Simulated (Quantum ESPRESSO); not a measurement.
# Tuning a hybrid functional on GaN, part 2 of 3

Aim: the gap of GaN for a series of mixing parameters, and the slope.

Quantum ESPRESSO 7.5; DFT PBE, scalar-relativistic, plane waves, PseudoDojo norm-conserving pseudopotentials, table sr-pbe-0.4.1-standard (the session's first sound run).

So far, gap on the ground-state mesh (eV): step 2 (ground state) 2.01.

The database entry behind the starting cell differs from later determinations by our own check (about 0.3 % short, ideal inner coordinate), so it need not match the best structure at ambient conditions.

## Step 3: Hybrid run, α = 0.01

A share α of the semilocal exchange (in the screened form, of its short-range part) is replaced by exact exchange; cell, mesh and files are the same in all hybrid runs, which are listed by α.

This step: DFT HSE-type hybrid, scalar-relativistic, plane waves, PseudoDojo norm-conserving pseudopotentials, table sr-pbe-0.4.1-standard (Quantum ESPRESSO 7.5).

scf.in reads:

```
 &control
    calculation='scf',
    prefix='x',
    outdir='./tmp',
    pseudo_dir='./pseudo',
    tprnfor=.false.,
    tstress=.false.,
 /
 &system
    ibrav=0,
    nat=4,
    ntyp=2,
    ecutwfc=84.0,
    input_dft='hse',
    occupations='fixed',
    nbnd=20,
    nqx1=3,
    nqx2=3,
    nqx3=2,
    ecutfock=126,
    exx_fraction=0.01,
 /
 &electrons
    conv_thr=1.0d-08,
    mixing_beta=0.7,
    electron_maxstep=100,
 /
ATOMIC_SPECIES
 Ga     69.7230  Ga.upf
 N      14.0070  N.upf
CELL_PARAMETERS angstrom
     3.180000000    0.000000000    0.000000000
    -1.590000000    2.753961000    0.000000000
     0.000000000    0.000000000    5.166000000
ATOMIC_POSITIONS crystal
 Ga     0.333333000   0.666667000   0.000000000
 Ga     0.666667000   0.333333000   0.500000000
 N      0.333333000   0.666667000   0.375000000
 N      0.666667000   0.333333000   0.875000000
K_POINTS automatic
 6 6 4 0 0 0
```

Started as:

```
> OMP_NUM_THREADS=1 mpirun -n 4 pw.x -nk 4 -in scf.in > scf.out
```

Output:

```text
[banner, memory and clock lines left out]
Program PWSCF v.7.5

     IMPORTANT: XC functional enforced from input :
     Exchange-correlation= HSE
                           (   1   4  12   4   0   0   0)
     EXX-fraction              =        0.25
     Any further DFT definition will be discarded
     Please, verify this is what you really want

     EXX fraction changed:   0.01
     Message from routine setup :
     BEWARE: nonlinear core correction is not consistent with hybrid XC
     Message from routine setup:
     using ibrav=0 with symmetry is DISCOURAGED, use correct ibrav instead

     EXX: q-point mesh:     3    3    2
     EXX: setup a grid of 144 q-points centered on each k-point
     (set verbosity='high' to see the list)

     G-vector sticks info

     bravais-lattice index     =            0
     lattice parameter (alat)  =       6.0093  a.u.
     unit-cell volume          =     305.3064 (a.u.)^3
     number of atoms/cell      =            4
     number of atomic types    =            2
     number of electrons       =        36.00
     number of Kohn-Sham states=           20
     kinetic-energy cutoff     =      84.0000  Ry
     charge density cutoff     =     336.0000  Ry
     cutoff for Fock operator  =     126.0000  Ry
     scf convergence threshold =      1.0E-08
     mixing beta               =       0.7000
     number of iterations used =            8  plain     mixing
     Exchange-correlation= HSE
                           (   1   4  12   4   0   0   0)
     EXX-fraction              =        0.01

     celldm(1)=   6.009329  celldm(2)=   0.000000  celldm(3)=   0.000000
     celldm(4)=   0.000000  celldm(5)=   0.000000  celldm(6)=   0.000000

     crystal axes: (cart. coord. in units of alat)
               a(1) = (   1.000000   0.000000   0.000000 )
               a(2) = (  -0.500000   0.866025   0.000000 )
               a(3) = (   0.000000   0.000000   1.624528 )

     reciprocal axes: (cart. coord. in units 2 pi/alat)
               b(1) = (  1.000000  0.577350 -0.000000 )
               b(2) = (  0.000000  1.154700  0.000000 )
               b(3) = (  0.000000 -0.000000  0.615563 )

     PseudoPot. # 1 for Ga read from file:
     ./pseudo/Ga.upf
     Pseudo is Norm-conserving + core correction, Zval = 13.0
     Using radial grid of 1902 points,  6 beta functions with:
                l(1) =   0
                l(2) =   0
                l(3) =   1
                l(4) =   1
                l(5) =   2
                l(6) =   2

     PseudoPot. # 2 for N  read from file:
     ./pseudo/N.upf
     Pseudo is Norm-conserving + core correction, Zval =  5.0
     Using radial grid of 1058 points,  4 beta functions with:
                l(1) =   0
                l(2) =   0
                l(3) =   1
                l(4) =   1

     atomic species   valence    mass     pseudopotential
     Ga               13.00    69.72300     Ga( 1.00)
     N                 5.00    14.00700     N ( 1.00)

     12 Sym. Ops. (no inversion) found ( 6 have fractional translation)

   Cartesian axes

     site n.     atom                  positions (alat units)
         1        Ga     tau(   1) = (  -0.0000005   0.5773506   0.0000000  )
         2        Ga     tau(   2) = (   0.5000005   0.2886749   0.8122642  )
         3        N      tau(   3) = (  -0.0000005   0.5773506   0.6091981  )
         4        N      tau(   4) = (   0.5000005   0.2886749   1.4214623  )

     number of k points=    21
                       cart. coord. in units 2pi/alat
        k(    1) = (   0.0000000   0.0000000   0.0000000), wk =   0.0138889
        k(    2) = (   0.0000000   0.0000000   0.1538908), wk =   0.0277778
        k(    3) = (   0.0000000   0.0000000  -0.3077816), wk =   0.0138889
        k(    4) = (   0.0000000   0.1924501   0.0000000), wk =   0.0833333
        k(    5) = (   0.0000000   0.1924501   0.1538908), wk =   0.1666667
        k(    6) = (   0.0000000   0.1924501  -0.3077816), wk =   0.0833333
        k(    7) = (   0.0000000   0.3849001   0.0000000), wk =   0.0833333
        k(    8) = (   0.0000000   0.3849001   0.1538908), wk =   0.1666667
        k(    9) = (   0.0000000   0.3849001  -0.3077816), wk =   0.0833333
        k(   10) = (   0.0000000  -0.5773502   0.0000000), wk =   0.0416667
        k(   11) = (   0.0000000  -0.5773502   0.1538908), wk =   0.0833333
        k(   12) = (   0.0000000  -0.5773502  -0.3077816), wk =   0.0416667
        k(   13) = (   0.1666667   0.2886751   0.0000000), wk =   0.0833333
        k(   14) = (   0.1666667   0.2886751   0.1538908), wk =   0.1666667
        k(   15) = (   0.1666667   0.2886751  -0.3077816), wk =   0.0833333
        k(   16) = (   0.1666667   0.4811252   0.0000000), wk =   0.1666667
        k(   17) = (   0.1666667   0.4811252   0.1538908), wk =   0.3333333
        k(   18) = (   0.1666667   0.4811252  -0.3077816), wk =   0.1666667
        k(   19) = (   0.3333333   0.5773502   0.0000000), wk =   0.0277778
        k(   20) = (   0.3333333   0.5773502   0.1538908), wk =   0.0555556
        k(   21) = (   0.3333333   0.5773502  -0.3077816), wk =   0.0277778

     Dense  grid:    31863 G-vectors     FFT dimensions: (  36,  36,  60)

     EXX: ACE will be initialized later

     Initial potential from superposition of free atoms

     starting charge      35.9946, renormalised to      36.0000
     Starting wfcs are   26 randomized atomic wfcs

     per-process dynamical memory:    30.7 Mb

     Self-consistent Calculation

     iteration #  1     ecut=    84.00 Ry     beta= 0.70
     Davidson diagonalization with overlap
     ethr =  1.00E-02,  avg # of iterations =  2.5

     total energy              =    -347.04046160 Ry
     estimated scf accuracy    <       1.04416366 Ry

     iteration #  2     ecut=    84.00 Ry     beta= 0.70
     Davidson diagonalization with overlap
     ethr =  2.90E-03,  avg # of iterations =  3.1

     total energy              =    -347.36871938 Ry
     estimated scf accuracy    <       0.89825015 Ry

     iteration #  3     ecut=    84.00 Ry     beta= 0.70
     Davidson diagonalization with overlap
     ethr =  2.50E-03,  avg # of iterations =  2.0

     negative rho (up, down):  1.744E-06 0.000E+00

     total energy              =    -347.50316856 Ry
     estimated scf accuracy    <       0.01515101 Ry

     iteration #  4     ecut=    84.00 Ry     beta= 0.70
     Davidson diagonalization with overlap
     ethr =  4.21E-05,  avg # of iterations =  5.5

     total energy              =    -347.51690007 Ry
     estimated scf accuracy    <       0.04429592 Ry

     iteration #  5     ecut=    84.00 Ry     beta= 0.70
[...]
9.0849   9.5160  15.1719  15.9492

          k = 0.0000-0.5774-0.3078 (  3968 PWs)   bands (ev):

[...]
8.8847   8.8847  15.2637  15.2638

          k = 0.1667 0.2887 0.0000 (  3963 PWs)   bands (ev):

[...]
9.7900   9.8730  15.8177  17.7493

          k = 0.1667 0.2887 0.1539 (  3973 PWs)   bands (ev):

[...]
9.4780   9.8654  15.8335  17.5037

          k = 0.1667 0.2887-0.3078 (  3966 PWs)   bands (ev):

[...]
8.9849   8.9849  16.5330  16.5330

          k = 0.1667 0.4811 0.0000 (  3974 PWs)   bands (ev):

[...]
8.7604   9.0354  16.6378  17.2275

          k = 0.1667 0.4811 0.1539 (  3968 PWs)   bands (ev):

[...]
k = 0.1667 0.4811-0.3078 (  3968 PWs)   bands (ev):

[...]
k = 0.3333 0.5774 0.0000 (  3987 PWs)   bands (ev):

[...]
k = 0.3333 0.5774 0.1539 (  3978 PWs)   bands (ev):

[...]
k = 0.3333 0.5774-0.3078 (  3942 PWs)   bands (ev):

[...]
highest occupied, lowest unoccupied level (ev):    10.8052   12.8111

!    total energy              =    -347.51927533 Ry
     estimated scf accuracy    <          1.5E-09 Ry

     convergence has been achieved in  12 iterations

     Using ACE for calculation of exact exchange

     EXX grid:     7367 G-vectors     FFT dimensions: (  24,  24,  36)
     ACE projected onto    20 (nbndproj) and applied to    20 (nbnd) bands

     EXX: now go back to refine exchange calculation

     per-process dynamical memory:   991.1 Mb

     Self-consistent Calculation

     iteration #  1     ecut=    84.00 Ry     beta= 0.70
     Davidson diagonalization with overlap
     ethr =  1.18E-09,  avg # of iterations =  7.1

     total energy              =    -346.99822818 Ry
     estimated scf accuracy    <       0.00006945 Ry

     iteration #  2     ecut=    84.00 Ry     beta= 0.70
     Davidson diagonalization with overlap
     ethr =  1.93E-07,  avg # of iterations =  2.0

     total energy              =    -346.99824759 Ry
     estimated scf accuracy    <       0.00000296 Ry

     iteration #  3     ecut=    84.00 Ry     beta= 0.70
     Davidson diagonalization with overlap
     ethr =  8.21E-09,  avg # of iterations =  2.1

     total energy              =    -346.99824805 Ry
     estimated scf accuracy    <       0.00000022 Ry

     iteration #  4     ecut=    84.00 Ry     beta= 0.70
     Davidson diagonalization with overlap
     ethr =  6.07E-10,  avg # of iterations =  2.0

     End of self-consistent calculation

          k = 0.0000 0.0000 0.0000 (  3995 PWs)   bands (ev):

[...]
k = 0.0000 0.0000 0.1539 (  3952 PWs)   bands (ev):

[...]
k = 0.0000 0.0000-0.3078 (  3988 PWs)   bands (ev):

[...]
k = 0.0000 0.1925 0.0000 (  3967 PWs)   bands (ev):

[...]
k = 0.0000 0.1925 0.1539 (  3969 PWs)   bands (ev):

[...]
k = 0.0000 0.1925-0.3078 (  3958 PWs)   bands (ev):

[...]
k = 0.0000 0.3849-0.3078 (  3982 PWs)   bands (ev):

[...]
k = 0.0000-0.5774 0.0000 (  3992 PWs)   bands (ev):

[...]
k = 0.0000-0.5774 0.1539 (  3974 PWs)   bands (ev):

[...]
k = 0.0000-0.5774-0.3078 (  3968 PWs)   bands (ev):

[...]
k = 0.1667 0.2887-0.3078 (  3966 PWs)   bands (ev):

[...]
k = 0.1667 0.4811-0.3078 (  3968 PWs)   bands (ev):

[...]
k = 0.3333 0.5774-0.3078 (  3942 PWs)   bands (ev):

[...]
highest occupied, lowest unoccupied level (ev):    10.7770   12.8248

!    total energy              =    -346.99824809 Ry
     estimated scf accuracy    <          6.6E-09 Ry

     convergence has been achieved in   4 iterations

     Using ACE for calculation of exact exchange
     ACE projected onto    20 (nbndproj) and applied to    20 (nbnd) bands

     total energy              =    -346.99824829 Ry
     Harris-Foulkes estimate   =    -346.99824829 Ry
     est. exchange err (dexx)  =       0.00000020 Ry
     - averaged Fock potential =       0.65110181 Ry
     + Fock energy (ACE)       =      -0.32551162 Ry

     EXX: now go back to refine exchange calculation

     per-process dynamical memory:   982.0 Mb

     Self-consistent Calculation

     iteration #  1     ecut=    84.00 Ry     beta= 0.70
     Davidson diagonalization with overlap
     ethr =  6.07E-10,  avg # of iterations =  2.0

     Threshold (ethr) on eigenvalues was too large:
     Diagonalizing with lowered threshold

     Davidson diagonalization with overlap
     ethr =  1.44E-11,  avg # of iterations =  2.7

     End of self-consistent calculation

[...]
k = 0.0000 0.0000-0.3078 (  3988 PWs)   bands (ev):

[...]
k = 0.0000 0.1925-0.3078 (  3958 PWs)   bands (ev):

[...]
k = 0.0000 0.3849 0.0000 (  3957 PWs)   bands (ev):

[...]
k = 0.0000 0.3849 0.1539 (  3972 PWs)   bands (ev):

[...]
k = 0.0000 0.3849-0.3078 (  3982 PWs)   bands (ev):

[...]
k = 0.0000-0.5774 0.0000 (  3992 PWs)   bands (ev):

[...]
k = 0.0000-0.5774 0.1539 (  3974 PWs)   bands (ev):

[...]
k = 0.0000-0.5774-0.3078 (  3968 PWs)   bands (ev):

[...]
k = 0.1667 0.2887 0.0000 (  3963 PWs)   bands (ev):

[...]
k = 0.1667 0.2887 0.1539 (  3973 PWs)   bands (ev):

[...]
9.4465   9.8329  15.8525  17.5297

          k = 0.1667 0.2887-0.3078 (  3966 PWs)   bands (ev):

[...]
8.9502   8.9502  16.5545  16.5545

          k = 0.1667 0.4811 0.0000 (  3974 PWs)   bands (ev):

[...]
8.7235   9.0004  16.6576  17.2529

          k = 0.1667 0.4811 0.1539 (  3968 PWs)   bands (ev):

[...]
8.5555   9.2524  16.1406  17.3410

          k = 0.1667 0.4811-0.3078 (  3968 PWs)   bands (ev):

    -4.2892  -4.2891  -2.7264  -2.7264  -2.6531  -2.6531  -2.5516  -2.5516
    -2.4742  -2.4741  -1.0689  -1.0689   4.5785   4.5785   7.6916   7.6916
     9.0938   9.0939  16.3218  16.3218

          k = 0.3333 0.5774 0.0000 (  3987 PWs)   bands (ev):

    -4.3005  -4.3005  -2.8123  -2.6008  -2.6008  -2.5811  -2.5688  -2.5688
    -2.5210  -2.4737  -0.7404  -0.7404   5.4109   5.4110   5.4283   7.7295
     7.7296   8.0555  15.9822  18.7323

          k = 0.3333 0.5774 0.1539 (  3978 PWs)   bands (ev):

    -4.2773  -4.2773  -2.7713  -2.6557  -2.6557  -2.5897  -2.5272  -2.5271
    -2.5257  -2.5109  -0.7342  -0.7341   4.9117   4.9118   5.7314   7.5427
     8.5454   8.5454  16.7434  18.1198

          k = 0.3333 0.5774-0.3078 (  3942 PWs)   bands (ev):

    -4.2535  -4.2535  -2.6890  -2.6890  -2.6698  -2.6697  -2.5337  -2.5336
    -2.5078  -2.5078  -0.7277  -0.7277   4.5615   4.5616   6.5436   6.5436
     9.2674   9.2674  17.3527  17.3527

     highest occupied, lowest unoccupied level (ev):    10.7772   12.8251

!    total energy              =    -346.99824829 Ry
     estimated scf accuracy    <          6.7E-09 Ry

     convergence has been achieved in   1 iterations

     Using ACE for calculation of exact exchange
     ACE projected onto    20 (nbndproj) and applied to    20 (nbnd) bands

!!   total energy              =    -346.99824829 Ry
     Harris-Foulkes estimate   =    -346.99824830 Ry
     est. exchange err (dexx)  =          1.2E-10 Ry
     - averaged Fock potential =       0.65102126 Ry
     + Fock energy (ACE)       =      -0.32550964 Ry

     EXX self-consistency reached

     XML data file, charge density, pseudopotentials, collected wavefunctions
```

The job ended after 44 s (4 MPI ranks of Intel Xeon 6975P-C (Granite Rapids), shared host; peak memory 0.99 GiB; 2.9 min of CPU time).

Numbers from this step:

```
free energy                 : -4721.1517 eV
energy per atom             : -1180.2879 eV
gap on the mesh of this run : 2.048 eV
```

At α = 0.01 the gap is 2.048 eV.

## Step 4: Hybrid run, α = 0.05

The geometry of step 3 again, with the exact exchange changed.

Changes to scf.in since step 3:

```diff
@@ -20,3 +20,3 @@
     ecutfock=126,
-    exx_fraction=0.01,
+    exx_fraction=0.05,
  /
```

Output:

```text
[banner, memory and clock lines left out]
Program PWSCF v.7.5

     IMPORTANT: XC functional enforced from input :
     Exchange-correlation= HSE
                           (   1   4  12   4   0   0   0)
     EXX-fraction              =        0.25
     Any further DFT definition will be discarded
     Please, verify this is what you really want

     EXX fraction changed:   0.05
     Message from routine setup :
     BEWARE: nonlinear core correction is not consistent with hybrid XC
[...]
convergence has been achieved in   1 iterations

     Using ACE for calculation of exact exchange
     ACE projected onto    20 (nbndproj) and applied to    20 (nbnd) bands
     BEWARE: negative dexx:  -0.557E-10

!!   total energy              =    -344.91530803 Ry
     Harris-Foulkes estimate   =    -344.91530803 Ry
     est. exchange err (dexx)  =          5.6E-11 Ry
     - averaged Fock potential =       3.25190772 Ry
     + Fock energy (ACE)       =      -1.62595257 Ry

     EXX self-consistency reached

     XML data file, charge density, pseudopotentials, collected wavefunctions
```

The job ended after 60 s (4 MPI ranks; peak memory 0.98 GiB; 4 min of CPU time).

At α = 0.05 the gap is 2.218 eV, +170 meV from α = 0.01.

## Step 5: Hybrid run, α = 0.1

Against step 4, at the same geometry, the exact exchange changes.

Changes to scf.in since step 4:

```diff
@@ -20,3 +20,3 @@
     ecutfock=126,
-    exx_fraction=0.05,
+    exx_fraction=0.1,
  /
```

Output:

```text
[banner, memory and clock lines left out]
Program PWSCF v.7.5

     IMPORTANT: XC functional enforced from input :
     Exchange-correlation= HSE
                           (   1   4  12   4   0   0   0)
     EXX-fraction              =        0.25
     Any further DFT definition will be discarded
     Please, verify this is what you really want

     EXX fraction changed:   0.10
     Message from routine setup :
     BEWARE: nonlinear core correction is not consistent with hybrid XC
[...]
estimated scf accuracy    <          7.4E-09 Ry

     convergence has been achieved in   2 iterations

     Using ACE for calculation of exact exchange
     ACE projected onto    20 (nbndproj) and applied to    20 (nbnd) bands

!!   total energy              =    -342.31426279 Ry
     Harris-Foulkes estimate   =    -342.31426279 Ry
     est. exchange err (dexx)  =          1.8E-09 Ry
     - averaged Fock potential =       6.49576559 Ry
     + Fock energy (ACE)       =      -3.24788250 Ry

     EXX self-consistency reached

     XML data file, charge density, pseudopotentials, collected wavefunctions
```

Elapsed: 60 s, on 4 MPI ranks; peak memory 0.98 GiB; 4 min of CPU time.

At α = 0.1 the gap is 2.434 eV, +216 meV from α = 0.05.

## Step 6: Hybrid run, α = 0.15

The geometry of step 5 again, with the exact exchange changed.

Changes to scf.in since step 5:

```diff
@@ -20,3 +20,3 @@
     ecutfock=126,
-    exx_fraction=0.1,
+    exx_fraction=0.15,
  /
```

Output:

```text
[banner, memory and clock lines left out]
Program PWSCF v.7.5

     IMPORTANT: XC functional enforced from input :
     Exchange-correlation= HSE
                           (   1   4  12   4   0   0   0)
     EXX-fraction              =        0.25
     Any further DFT definition will be discarded
     Please, verify this is what you really want

     EXX fraction changed:   0.15
     Message from routine setup :
     BEWARE: nonlinear core correction is not consistent with hybrid XC
[...]
estimated scf accuracy    <          1.2E-09 Ry

     convergence has been achieved in   1 iterations

     Using ACE for calculation of exact exchange
     ACE projected onto    20 (nbndproj) and applied to    20 (nbnd) bands

!!   total energy              =    -339.71614083 Ry
     Harris-Foulkes estimate   =    -339.71614083 Ry
     est. exchange err (dexx)  =          7.0E-10 Ry
     - averaged Fock potential =       9.73142167 Ry
     + Fock energy (ACE)       =      -4.86570768 Ry

     EXX self-consistency reached

     XML data file, charge density, pseudopotentials, collected wavefunctions
```

It took 74 s on 4 MPI ranks; peak memory 0.99 GiB.

At α = 0.15 the gap is 2.652 eV, +219 meV from α = 0.1.

## Step 7: Hybrid run, α = 0.2

Against step 6, at the same geometry, the exact exchange changes.

Changes to scf.in since step 6:

```diff
@@ -20,3 +20,3 @@
     ecutfock=126,
-    exx_fraction=0.15,
+    exx_fraction=0.2,
  /
```

Output:

```text
[banner, memory and clock lines left out]
Program PWSCF v.7.5

     IMPORTANT: XC functional enforced from input :
     Exchange-correlation= HSE
                           (   1   4  12   4   0   0   0)
     EXX-fraction              =        0.25
     Any further DFT definition will be discarded
     Please, verify this is what you really want

     EXX fraction changed:   0.20
     Message from routine setup :
     BEWARE: nonlinear core correction is not consistent with hybrid XC
[...]
estimated scf accuracy    <          7.6E-09 Ry

     convergence has been achieved in   1 iterations

     Using ACE for calculation of exact exchange
     ACE projected onto    20 (nbndproj) and applied to    20 (nbnd) bands

!!   total energy              =    -337.12094420 Ry
     Harris-Foulkes estimate   =    -337.12094420 Ry
     est. exchange err (dexx)  =          5.1E-09 Ry
     - averaged Fock potential =      12.95881346 Ry
     + Fock energy (ACE)       =      -6.47939879 Ry

     EXX self-consistency reached

     XML data file, charge density, pseudopotentials, collected wavefunctions
```

The job ended after 74 s (4 MPI ranks; peak memory 0.99 GiB).

At α = 0.2 the gap is 2.875 eV, +222 meV from α = 0.15.

(Part 2 of 3 ends here.)

[Launcher and loader lines and one remark on files are left out of these logs.]

[Logs are printed without paths, hosts, clocks, repeated set-up lines and the standing remarks that a program may print on its own settings, such as how far it seeks lower states.]

[Hosts, paths, dates, database ids (printed as entryN), source tags and the programs' standing remarks are cut or masked in the printed files.]
